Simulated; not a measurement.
# How well the gap of VAg3O4 (C2/c) can be computed, part 3 of 3

The study climbs from cheap functionals to G0W0 on VAg3O4 (C2/c) and then asks what each convergence step is worth.

Density functionals, hybrids, G0W0, plane waves, PAW. Known limits of the many-body steps: not at the basis limit; no spin polarisation; d shell near the gap, gap tends to lie low; d states lean on the start; no spin-orbit coupling; coarse k mesh.

So far. Step 11 (G0W0@HSE06, 4×4×2 mesh, 452 empty bands, screening to …): Against the run with 4×4×2 mesh, 452 empty bands, screening to 90 eV on LDA, the gap moves by +0.63 eV, while the start moved by +1.23 eV. Step 12 (G0W0@LDA, 4×4×2 mesh, 452 empty bands, screening to 90 …): Against the run with 4×4×2 mesh, 452 empty bands, screening to 90 eV, the gap moves by −0.005 eV.

In doubt: the elements are of a kind flagged for part-filled d or f shells, though by formal charges that shell is empty here, so the flag may not apply; masses and optical values from hybrid runs of this build are listed as unsure (steps 11, 14), which bears on the screening that GW takes from such a start.

**13. G0W0@LDA, 4×4×2 mesh, 452 empty bands, screening to 90 eV, hard PAW files**

Level of this step: G0W0 on LDA, plane waves, PAW.

Other atomic data (hard PAW) test the pseudisation: the cutoff goes from 420 to 930 eV, with the same valence electrons.

Input file input.yaml:

```yaml
crystal:
  lattice:
    - [5.08835, -2.48935, 0.0]
    - [5.08835, 2.48935, 0.0]
    - [-4.4278563185, 0.0, 9.2053392351]
  atoms:
    - { symbol: V, position: [0.53616, 0.46384, 0.25] }
    - { symbol: V, position: [0.46384, 0.53616, 0.75] }
    - { symbol: Ag, position: [0.21932, 0.30098, 0.40231] }
    - { symbol: Ag, position: [0.69902, 0.78068, 0.09769] }
    - { symbol: Ag, position: [0.78068, 0.69902, 0.59769] }
    - { symbol: Ag, position: [0.30098, 0.21932, 0.90231] }
    - { symbol: Ag, position: [0.0, 0.0, 0.0] }
    - { symbol: Ag, position: [0.0, 0.0, 0.5] }
    - { symbol: O, position: [0.85462, 0.38242, 0.21073] }
    - { symbol: O, position: [0.61758, 0.14538, 0.28927] }
    - { symbol: O, position: [0.14538, 0.61758, 0.78927] }
    - { symbol: O, position: [0.38242, 0.85462, 0.71073] }
    - { symbol: O, position: [0.24073, 0.57213, 0.1027] }
    - { symbol: O, position: [0.42787, 0.75927, 0.3973] }
    - { symbol: O, position: [0.75927, 0.42787, 0.8973] }
    - { symbol: O, position: [0.57213, 0.24073, 0.6027] }
kpoints:
  mp_grid: { grid: [4, 4, 2] }
hamiltonian:
  xc: lda
  pseudopotentials: { kind: paw, source: dft }
scf:
  occupations: { method: fixed }
gw:
  n_empty_bands: 452
  ecut_chi: 90
  qp_bands: [v4, c4]
  qp_kpoints: band_edges
  screening: { model: contour_deformation }
```

Started as:

```bash
$ dft run input.yaml --threads 24 --pin off --max-ram 82944MiB --backend cuda --events-out ev --progress --plain --runs-dir out --devices 1 --max-vram 78GiB
```

Numbers of over 12 decimals in the logs are rounded to 6 here.

What it wrote:

```text
GPUs: using 1 of 1 available (devices: 1).
[...]
Crystal: 16 atoms, lattice volume = 233.202 Å³
Basis set: ecut = 930 eV, 15011 PW (Γ)
Bands: 113, of which v1, the nominal top of the filled ones, is band 94 counted from 1 (93 counted from 0)
Symmetry: 4 space group operations
[...]
k-points: 14 of 32
[...]
11    98     12.4593   -17.1128    -5.9810   -24.4593  0.6783    13.9267    13.8247  root ?
[...]
12    98     12.2729   -16.5669    -6.2920   -24.2885  0.6806    13.8087    13.7025  root ?
[...]
13    95     11.7523   -14.4521    -5.2686   -20.9146  0.7217    13.0115    12.9461  root
    13    96     11.7523   -14.4521    -5.2686   -20.9146  0.7217    13.0115    12.9461  root
    13    97     11.9378   -15.0048    -3.8442   -19.8017  0.7380    12.9211    12.8905  root
    13    98     11.9378   -15.0048    -3.8442   -19.8017  0.7380    12.9211    12.8905  root
[key lines of the parts left out:]
SCF converged after 13 iterations
```

The job ended after 52 s (1 × NVIDIA GB200 (shared by 2 runs) with 24 threads of Arm Neoverse V2, shared host; peak memory 4.9 GiB; 2.1 min of CPU time).

This step gave:

* bands summed: 546
* RPA ε∞ on this mesh (eigenvalues): 6.295, 6.310, 7.236
* plane waves in the screening matrix: 451
* G0W0 gap on the mesh: 1.633 eV
* k of the valence top: 0.25, -0.25, 0
* k of the conduction bottom: 0, 0, 0
* starting gap on the mesh: 0.8606 eV
* least direct G0W0 gap on the computed points: 2.190 eV

Against the run with 4×4×2 mesh, 452 empty bands, screening to 90 eV, the gap moves by +0.008 eV.

**14. G0W0@PBE0, 4×4×2 mesh, 452 empty bands, screening to 90 eV**

This step: G0W0 on PBE0, plane waves, PAW.

Edit input.yaml of step 13 so:

```diff
@@ -25,4 +25,3 @@
 hamiltonian:
-  xc: lda
-  pseudopotentials: { kind: paw, source: dft }
+  xc: pbe0
 scf:
```

What it wrote:

```text
GPUs: using 1 of 1 available (devices: 1).
[...]
Crystal: 16 atoms, lattice volume = 233.202 Å³
Basis set: ecut = 420 eV, 4553 PW (Γ)
Bands: 113, of which v1, the nominal top of the filled ones, is band 94 counted from 1 (93 counted from 0)
Symmetry: 4 space group operations
[...]
k-points: 14 of 32
[...]
7    95     11.6754   -13.4617    -3.1643   -16.8903  0.8240    11.9402    11.9397  root
     7    96     12.2024   -13.9739    -4.7239   -19.1736  0.7890    12.6808    12.6782  root
     7    97     12.5708   -15.1755    -5.3003   -21.0812  0.7670    13.1811    13.1761  root
[...]
13    95     12.2614   -13.5833    -4.9109   -18.9576  0.7867    12.7273    12.7248  root
    13    96     12.2614   -13.5833    -4.9109   -18.9576  0.7867    12.7273    12.7248  root
    13    97     12.3897   -13.2224    -3.6314   -17.2116  0.8111    12.7487    12.7475  root
    13    98     12.3897   -13.2224    -3.6314   -17.2116  0.8111    12.7487    12.7475  root
```

It took 67 s on 1 × NVIDIA GB200 (shared by 2 runs) with 24 threads; peak memory 3.6 GiB; 4 min of CPU time.

Numbers from this step:

- bands summed: 546
- RPA ε∞ on this mesh (eigenvalues): 3.833, 3.866, 4.160
- plane waves in the screening matrix: 451
- G0W0 gap on the mesh: 2.462 eV
- k of the valence top: 0.25, -0.25, 0
- k of the conduction bottom: 0, 0, 0
- starting gap on the mesh: 2.818 eV
- least direct G0W0 gap on the computed points: 3.031 eV

Against the run with 4×4×2 mesh, 452 empty bands, screening to 90 eV on HSE06, the gap moves by +0.21 eV, while the start moved by +0.73 eV.

**15. The ladder**

Times are wall times on 1 × NVIDIA GB200 (shared by 2 runs) with 24 threads of Arm Neoverse V2, shared host, good to a factor of about two. G0W0 rows are gaps on the mesh, lowered by the amount that the mesh misses the start's edges, a rough step that assumes the same correction there.

| level | gap (eV) | least direct gap (eV) | time |
| --- | --- | --- | --- |
| LDA | 0.81 | 1.08 | 2.9 s |
| LDA+SOC | 0.81 | 1.06 | 6.7 s |
| HSE06 | 2.07 | 2.47 | 19 s |
| PBE0 | 2.80 | 3.20 | 20 s |
| G0W0@LDA (159 empty bands) | 1.56 | - | 10 s |
| G0W0@LDA (452 empty bands) | 1.58 | - | 20 s |
| G0W0@LDA (972 empty bands) | 1.64 | - | 55 s |
| G0W0@LDA (452 empty bands, 2×2×2) | 1.58 | - | 5 s |
| G0W0@HSE06 (452 empty bands) | 2.23 | - | 64 s |
| G0W0@LDA (452 empty bands, plasmon pole) | 1.58 | - | 18 s |
| G0W0@LDA (452 empty bands, hard PAW) | 1.59 | - | 52 s |
| G0W0@PBE0 (452 empty bands) | 2.44 | - | 67 s |

**16. Adding up the best estimate**

| term | eV | running total (eV) |
| --- | --- | --- |
| G0W0 on the mesh, top rung | 1.682 | 1.682 |
| to the limit, by a line in one over the bands through the two top rungs | +0.060 | 1.742 |
| band edges off the mesh | −0.043 | 1.699 |
| spin-orbit change, from LDA | −0.009 | 1.690 |

Changes that are not added in, each against a run with equal bands and cutoff:

| change | eV |
| --- | --- |
| start HSE06 | +0.63 |
| plasmon pole in place of full frequency | −0.005 |
| hard PAW files | +0.01 |
| start PBE0 | +0.84 |

**17. Outcome**

```json
{"LDA gap": "0.81 eV, indirect", "HSE06": "2.07 eV", "PBE0": "2.80 eV", "G0W0, top rung on the mesh": "1.68 eV", "best estimate, G0W0@LDA with spin-orbit change": "1.69 eV", "GW settings of the top rung": "4×4×2 mesh, 972 empty bands, screening to 150 eV", "known limits": "one-shot GW, static lattice; no spin polarisation; d shell near the gap, gap tends to lie low; d states lean on the start; coarse k mesh"}
```

The best estimate for G0W0@LDA is 1.69 eV, indirect by LDA+SOC, against 0.81 eV at the start (both with spin-orbit coupling). The pair of rungs below gives a limit −0.10 eV away. The term for edges off the mesh assumes that the correction there equals that on the mesh, which is rough. Of the changes left open the largest, +0.84 eV, comes from starting at PBE0. Among the functionals HSE06 comes nearest: +0.37 eV from the estimate without its spin-orbit term (1.70 eV). That ranking leans on the start chosen for G0W0. The RPA ε∞ on the GW mesh averages 6.6 against 6.7 from perturbation theory, which takes a denser mesh of its own and holds the xc response as well. All runs took 6 min, 81 % of it in G0W0. The 4×4×2 mesh is coarse for this cell (its supercell is 20 Å along the shortest edge). The RPA ε∞ on it, from the LDA start, is 6.25, 6.27 and 7.20; such meshes misread the long-range screening, most where the gap is narrow. The runs have no spin polarisation. For a closed low-spin shell that is the natural state; where a d or f shell is open it is a constraint, and the gap is then not the crystal's own. A d shell, filled or nearly so, lies near the gap. One-shot GW converges very slowly in bands there, not always from below, and on a semilocal start the gap tends to come out low; starts rich in exact exchange can overshoot instead. With d states at the gap, one-shot GW leans hard on its start.

[Paths, hosts, dates, memory and timing lines, banners, echoed tables and standing remarks are left out of the program output.]

[Logs are printed without paths, hosts, clocks, repeated set-up lines and the standing remarks that a program may print on its own settings, such as how far it seeks lower states.]

[Runs of the session that timed out or met a known fault of the program may be left out.]

[Cells called generated may have been cut or substituted from an entry of the Crystallography Open Database or the Materials Project.]

[Hosts, paths, dates, database ids (printed as entryN), source tags and the programs' standing remarks are cut or masked in the printed files.]
